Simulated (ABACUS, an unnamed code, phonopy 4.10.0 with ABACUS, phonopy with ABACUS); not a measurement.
# SnS (F-43m): what a setting does to phonons from forces

Which setting is enough for the force constants of SnS (F-43m)?

Main program and level: ABACUS 3.10.1; DFT LDA, scalar-relativistic, plane waves, PseudoDojo norm-conserving pseudopotentials (first level).

Report form: the programs' logs are mostly left out.

## Step 1: Starting point

The structure is cubic, space group F-43m (No. 216). Conventional cell: a = 6.530 Å, b = 6.530 Å, c = 6.530 Å, α = 90.00°, β = 90.00°, γ = 90.00°. Sn has 4 S at 2.83 Å nearest. Nearest to S lie 4 Sn at 2.83 Å. Farther neighbours and most contacts between anions are not listed.

## Step 2: A probe with smearing

A cheap run with smearing and empty bands tells whether the crystal has a gap, which sets the smearing width and the k meshes later on.

This step: DFT LDA, scalar-relativistic, plane waves, PAW; PAW set soft_1 (unnamed code).

The input, input.yaml:

```yaml
crystal:
  lattice:
    - [-3.265142, 0.0, 3.265142]
    - [0.0, 3.265142, 3.265142]
    - [-3.265142, 3.265142, 0.0]
  atoms:
    - { symbol: Sn, position: [0.0, 0.0, 0.0] }
    - { symbol: S, position: [0.75, 0.75, 0.75] }
kpoints:
  mp_grid: { grid: [6, 6, 6] }
hamiltonian:
  xc: lda
  pseudopotentials: { kind: paw, paw: { folder: soft_1 }, xc_functional: pbe }
scf:
  occupations: { method: gaussian, width: 0.1 }
output:
  forces: true
  stress: true
  eigenvalues: true
```

On the command line:

```
$ dft run input.yaml --threads 2 --pin off --max-ram 5120MiB --backend cpu --events-out ev --progress --plain --runs-dir out
```

It took 0.85 s on 2 threads of INTEL XEON PLATINUM 8581C at 2.10GHz (Emerald Rapids), shared host; peak memory 0.35 GiB; 1.2 s of CPU time.

Worked out from the results:

| Property | Result |
| --- | --- |
| pressure | -2.893 GPa |
| volume per atom | 34.81 Å³ |
| gap on the k-mesh | 0.2008 eV |

A gap of 0.20 eV on this mesh is too small to trust, so smearing is kept; the start stands at -2.9 GPa.

## Step 3: Relaxing the cell, ABACUS LDA

A level has its own equilibrium cell, which is sought here. Plane waves with PseudoDojo NC potentials: the basis doesn't move with the atoms and converges with the cutoff.

This step: DFT LDA, scalar-relativistic, plane waves, PseudoDojo norm-conserving pseudopotentials (ABACUS 3.10.1).

The input, relax.py:

```python
import os
import numpy as np
from ase.io import read, write
import re
import subprocess
from ase.calculators.calculator import Calculator, all_changes
from ase.data import atomic_masses, atomic_numbers
from ase.units import Bohr, GPa
from ase.constraints import FixSymmetry
from ase.optimize import BFGS
from ase.filters import FrechetCellFilter

INPUT = """INPUT_PARAMETERS
calculation scf
basis_type pw
dft_functional lda
ecutwfc 75.0
pseudo_dir ../pseudo
smearing_method fd
smearing_sigma 0.00735
scf_thr 1e-10
scf_nmax 200
mixing_type broyden
mixing_beta 0.5
symmetry 1
cal_force 1
cal_stress 1
"""
KPT = "K_POINTS\n0\nGamma\n8 8 8 0 0 0\n"


class Abacus(Calculator):
    implemented_properties = ['energy', 'free_energy', 'forces', 'stress']

    def calculate(self, atoms=None, properties=None, system_changes=all_changes):
        super().calculate(atoms, properties, system_changes)
        a, d = self.atoms, self.directory
        elements = list(dict.fromkeys(a.symbols))
        stru = 'ATOMIC_SPECIES\n' + ''.join(f'{e} {atomic_masses[atomic_numbers[e]]:.4f} {e}.upf\n' for e in elements)
        stru += f'\nLATTICE_CONSTANT\n{1 / Bohr:.10f}\n\nLATTICE_VECTORS\n' + ''.join('%.10f %.10f %.10f\n' % tuple(v) for v in a.cell)
        stru += '\nATOMIC_POSITIONS\nDirect\n'
        for e in elements:
            x = a.get_scaled_positions(wrap=False)[a.symbols == e]
            stru += f'\n{e}\n0.0\n{len(x)}\n' + ''.join('%.10f %.10f %.10f 1 1 1\n' % tuple(v) for v in x)
        os.makedirs(d, exist_ok=True)
        for name, text in (('INPUT', INPUT), ('KPT', KPT), ('STRU', stru)):
            open(f'{d}/{name}', 'w').write(text)
        subprocess.run('abacus > abacus.out', shell=True, cwd=d, check=True)
        log = open(f'{d}/OUT.ABACUS/running_scf.log').read()
        if 'convergence has not been achieved' in log:
            raise RuntimeError('SCF not converged')
        rows = lambda head, n, k: np.array([l.split()[-3:] for l in log.split(head)[-1].split('\n') if len(l.split()) == k and re.search(r'\d\.\d', l)][:n], float)
        self.results['energy'] = self.results['free_energy'] = float(re.findall(r'!FINAL_ETOT_IS\s+(\S+)', log)[-1])
        self.results['forces'] = rows('TOTAL-FORCE (eV/Angstrom)', len(a), 4)
        if 'TOTAL-STRESS' in log:
            self.results['stress'] = -rows('TOTAL-STRESS (KBAR)', 3, 3).flat[[0, 4, 8, 5, 2, 1]] * 0.1 * GPa


def calculator(label):
    return Abacus(directory=label)

atoms = read('POSCAR')
atoms.set_constraint(FixSymmetry(atoms, symprec=1e-3))
atoms.calc = calculator('relax')
opt = BFGS(FrechetCellFilter(atoms), trajectory='relax.traj')
if not opt.run(fmax=0.002, steps=80):
    raise RuntimeError('relaxation not converged')
print('cell', atoms.cell.cellpar().round(4), 'volume per atom', round(atoms.get_volume() / len(atoms), 4))
```

The input, POSCAR:

```
Sn S 
 1.0000000000000000
    -3.2651420000000000    0.0000000000000000    3.2651420000000000
     0.0000000000000000    3.2651420000000000    3.2651420000000000
    -3.2651420000000000    3.2651420000000000    0.0000000000000000
 Sn  S  
   1   1
Direct
 -0.0000000000000000  0.0000000000000000 -0.0000000000000000
  0.7500000000000000  0.7500000000000000  0.7500000000000000
```

On the command line:

```
$ OMP_NUM_THREADS=2 python relax.py
```

The run was cut off at its time limit.

No relaxed cell came of it, so the runs below take the starting cell.

## Step 4: Forces on displaced atoms, k mesh 3×3×3

At the zone centre all cells move alike, so single atoms of the unit cell are moved, by 0.02 Å along the few directions that symmetry leaves unlike. No relaxation ended before, so this is the starting cell.

forces.py, as its differences from relax.py of step 3:

```diff
@@ -8,5 +8,3 @@
 from ase.units import Bohr, GPa
-from ase.constraints import FixSymmetry
-from ase.optimize import BFGS
-from ase.filters import FrechetCellFilter
+from glob import glob
 
@@ -16,3 +14,3 @@
 dft_functional lda
-ecutwfc 75.0
+ecutwfc 64.0
 pseudo_dir ../pseudo
@@ -26,5 +24,5 @@
 cal_force 1
-cal_stress 1
+cal_stress 0
 """
-KPT = "K_POINTS\n0\nGamma\n8 8 8 0 0 0\n"
+KPT = "K_POINTS\n0\nGamma\n3 3 3 0 0 0\n"
 
@@ -61,8 +59,8 @@
 
-atoms = read('POSCAR')
-atoms.set_constraint(FixSymmetry(atoms, symprec=1e-3))
-atoms.calc = calculator('relax')
-opt = BFGS(FrechetCellFilter(atoms), trajectory='relax.traj')
-if not opt.run(fmax=0.002, steps=80):
-    raise RuntimeError('relaxation not converged')
-print('cell', atoms.cell.cellpar().round(4), 'volume per atom', round(atoms.get_volume() / len(atoms), 4))
+forces = []
+for name in sorted(glob('POSCAR-*')):
+    atoms = read(name, format='vasp')
+    atoms.calc = calculator(name.replace('POSCAR', 'disp'))
+    forces.append(atoms.get_forces())
+    print(name, 'energy', round(atoms.get_potential_energy(), 6), 'eV  largest force', round(float(abs(forces[-1]).max()), 5), 'eV/A', flush=True)
+np.save('forces.npy', np.array(forces))
```

POSCAR is that of step 3.

The input, displace.py:

```python
import phonopy
from phonopy.interface.calculator import read_crystal_structure, write_supercells_with_displacements

cell, info = read_crystal_structure('POSCAR', interface_mode='vasp')
ph = phonopy.Phonopy(cell, supercell_matrix=[1, 1, 1], primitive_matrix='P')
ph.generate_displacements(distance=0.02)
write_supercells_with_displacements('vasp', ph.supercell, ph.supercells_with_displacements)
ph.save('phonopy_disp.yaml')
print(len(ph.supercells_with_displacements), 'displaced supercells of', len(ph.supercell), 'atoms')
```

On the command line:

```
$ python displace.py
$ OMP_NUM_THREADS=2 python forces.py
```

Worked out from the results:

| Property | Result |
| --- | --- |
| net force left over, by displaced cell | 0, 0 eV/Å |

The largest force component is 0.021 eV/Å.

## Step 5: From forces to phonons, k mesh 3×3×3

Forces over shifts give the constants, symmetry fills in the rest, and the drift of the forces is removed so that the acoustic modes vanish at Γ.

The input, phonons.py:

```python
import numpy as np
import phonopy

ph = phonopy.load('phonopy_disp.yaml', produce_fc=False, is_nac=False)
f = np.load('forces.npy')
ph.forces = f - f.mean(axis=1, keepdims=True)
ph.produce_force_constants()
ph.symmetrize_force_constants()
ph.run_qpoints([[0, 0, 0]])
print('THz', np.round(ph.qpoints.frequencies[0], 3))
ph.set_irreps([0, 0, 0], degeneracy_tolerance=0.05)
ph.show_irreps()
```

On the command line:

```
$ python phonons.py
```

Numbers from this step:

| Item | Value |
| --- | --- |
| highest optical zone-centre mode (no LO-TO term) | 127.7 cm⁻¹ |
| lowest optical zone-centre mode | 127.7 cm⁻¹ |

No LO-TO term; unit eigenvectors of the mass-weighted matrix. Modes at Γ, with each element's share of the kinetic energy:

```csv
mode,frequency (cm⁻¹),symmetry,Sn %,S %
1,0.0,T2,79,21
2,0.0,T2,79,21
3,0.0,T2,79,21
4,127.7,T2,21,79
5,127.7,T2,21,79
6,127.7,T2,21,79
```

Displacements in mode 4 (127.7 cm⁻¹), the largest set to 1:
```
Sn1  0.00  0.00 -0.27
S2   0.00  0.00  1.00
```

The lowest optical mode at Γ lies at 128 cm⁻¹.

## Step 6: Displaced cells, k mesh 4×4×4

Forces are sums over the zone, so the k mesh is scanned at a fixed cell. No relaxation ended before, so this is the starting cell.

Changes to forces.py since step 4:

```diff
@@ -26,3 +26,3 @@
 """
-KPT = "K_POINTS\n0\nGamma\n3 3 3 0 0 0\n"
+KPT = "K_POINTS\n0\nGamma\n4 4 4 0 0 0\n"
```

POSCAR is that of step 4.

displace.py is that of step 4.

On the command line:

```
$ python displace.py
$ OMP_NUM_THREADS=2 python forces.py
```

The largest force component is 0.030 eV/Å.

## Step 7: Force constants by phonopy, k mesh 4×4×4

phonons.py is that of step 5.

On the command line:

```
$ python phonons.py
```

The highest optical mode goes from 128 cm⁻¹ in the first run to 150 cm⁻¹ in the same cell.

## Step 8: The two compared: ABACUS LDA PseudoDojo 64, k 3x3x3 and ABACUS LDA PseudoDojo 64, k 4x4x4

Both runs label their modes, so like is set beside like.

Numbers from this step:

| Item | Value |
| --- | --- |
| root-mean-square difference | 22.66 cm⁻¹ |
| largest difference | 22.66 cm⁻¹ |

Optical modes, paired by symmetry label. Frequencies side by side, by row:

```csv
q (reciprocal lattice),mode,"ABACUS LDA PseudoDojo 64, k 3x3x3 (cm⁻¹)","ABACUS LDA PseudoDojo 64, k 4x4x4 (cm⁻¹)"
0 0 0,4,127.7,150.3
0 0 0,5,127.7,150.3
0 0 0,6,127.7,150.3
```

The largest difference on the solved modes is 22.7 cm⁻¹, 18 % of the first level's highest frequency, on a mode that goes from 128 to 150 cm⁻¹.

## Step 9: Forces on displaced atoms, k mesh 6×6×6

No relaxation ended before, so this is the starting cell.

Changes to forces.py since step 6:

```diff
@@ -26,3 +26,3 @@
 """
-KPT = "K_POINTS\n0\nGamma\n4 4 4 0 0 0\n"
+KPT = "K_POINTS\n0\nGamma\n6 6 6 0 0 0\n"
```

POSCAR is that of step 6.

displace.py is that of step 6.

On the command line:

```
$ python displace.py
$ OMP_NUM_THREADS=2 python forces.py
```

The largest force component is 0.027 eV/Å.

## Step 10: Force constants by phonopy, k mesh 6×6×6

phonons.py is that of step 7.

On the command line:

```
$ python phonons.py
```

The highest optical mode goes from 128 cm⁻¹ in the first run to 143 cm⁻¹ in the same cell.

## Step 11: The two compared: ABACUS LDA PseudoDojo 64, k 3x3x3 and ABACUS LDA PseudoDojo 64, k 6x6x6

Numbers from this step:

| Item | Value |
| --- | --- |
| root-mean-square difference | 15.47 cm⁻¹ |
| largest difference | 15.47 cm⁻¹ |

Optical modes, paired by symmetry label. Frequencies side by side, by row:

```csv
q (reciprocal lattice),mode,"ABACUS LDA PseudoDojo 64, k 3x3x3 (cm⁻¹)","ABACUS LDA PseudoDojo 64, k 6x6x6 (cm⁻¹)"
0 0 0,4,127.7,143.1
0 0 0,5,127.7,143.1
0 0 0,6,127.7,143.1
```

The largest difference on the solved modes is 15.5 cm⁻¹, 12 % of the first level's highest frequency, on a mode that goes from 128 to 143 cm⁻¹.

## Step 12: Displaced cells, k mesh 8×8×8

Changes to forces.py since step 9:

```diff
@@ -26,3 +26,3 @@
 """
-KPT = "K_POINTS\n0\nGamma\n6 6 6 0 0 0\n"
+KPT = "K_POINTS\n0\nGamma\n8 8 8 0 0 0\n"
```

POSCAR is that of step 9.

displace.py is that of step 9.

On the command line:

```
$ python displace.py
$ OMP_NUM_THREADS=2 python forces.py
```

The largest force component is 0.026 eV/Å.

## Step 13: Force constants by phonopy, k mesh 8×8×8

phonons.py is that of step 10.

On the command line:

```
$ python phonons.py
```

The highest optical mode goes from 128 cm⁻¹ in the first run to 140 cm⁻¹ in the same cell.

## Step 14: The two compared: ABACUS LDA PseudoDojo 64, k 3x3x3 and ABACUS LDA PseudoDojo 64, k 8x8x8

Numbers from this step:

```
root-mean-square difference : 12.27 cm⁻¹
largest difference          : 12.27 cm⁻¹
```

Optical modes, paired by symmetry label. Frequencies side by side, by row:

```csv
q (reciprocal lattice),mode,"ABACUS LDA PseudoDojo 64, k 3x3x3 (cm⁻¹)","ABACUS LDA PseudoDojo 64, k 8x8x8 (cm⁻¹)"
0 0 0,4,127.7,139.9
0 0 0,5,127.7,139.9
0 0 0,6,127.7,139.9
```

The largest difference on the solved modes is 12.3 cm⁻¹, 9.6 % of the first level's highest frequency, on a mode that goes from 128 to 140 cm⁻¹.

## Step 15: All levels side by side

Results are set side by side.

Optical modes at the zone centre, no LO-TO term. Levels:

```csv
level,volume (Å³/atom),highest (cm⁻¹),median (cm⁻¹),lowest optical (cm⁻¹),imaginary modes
"ABACUS LDA PseudoDojo 64, k 3x3x3",34.81,127.7,127.7,127.7,0
"ABACUS LDA PseudoDojo 64, k 4x4x4",34.81,150.3,150.3,150.3,0
"ABACUS LDA PseudoDojo 64, k 6x6x6",34.81,143.1,143.1,143.1,0
"ABACUS LDA PseudoDojo 64, k 8x8x8",34.81,139.9,139.9,139.9,0
```

The highest mode spans 127.7 to 150.3 cm⁻¹ over the rows.

## Step 16: Summary of results

| Quantity | Value |
| --- | --- |
| highest and lowest optical mode, ABACUS LDA PseudoDojo 64, k 3x3x3 | 128 and 128 cm⁻¹ |
| highest and lowest optical mode, ABACUS LDA PseudoDojo 64, k 4x4x4 | 150 and 150 cm⁻¹ |
| highest and lowest optical mode, ABACUS LDA PseudoDojo 64, k 6x6x6 | 143 and 143 cm⁻¹ |
| highest and lowest optical mode, ABACUS LDA PseudoDojo 64, k 8x8x8 | 140 and 140 cm⁻¹ |
| highest optical zone-centre mode (no LO-TO term) (first level) | 127.7 cm⁻¹ |

No other member stays within 1 cm⁻¹ of the first run. With ABACUS LDA the optical modes of SnS at the zone centre lie at 128 cm⁻¹, so it is stable at Γ. Without the LO-TO term the highest polar mode is the transverse one. No row of the table has an imaginary mode at the zone centre; other wavevectors were not solved. Against the first run, k 8x8x8 comes nearest (12.3 cm⁻¹ at most) and k 4x4x4 is farthest (22.7 cm⁻¹). The first run is the reference of this series, not a converged limit; all members share the starting cell, since no relaxation ended. These are harmonic frequencies in the cell as listed, which was not relaxed: anharmonic shifts and linewidths are left out, and soft modes can hang on that cell. The unnamed code's run uses PAW files made for PBE under another functional. The structure comes from a database and need not be the phase that is stable at ambient conditions.

[Host names and launcher messages were left out of these logs when they were recorded.]

[Logs are printed without paths, hosts, clocks, repeated set-up lines and the standing remarks that a program may print on its own settings, such as how far it seeks lower states.]

[Hosts, paths, dates, database ids (printed as entryN), source tags and the programs' standing remarks are cut or masked in the printed files.]
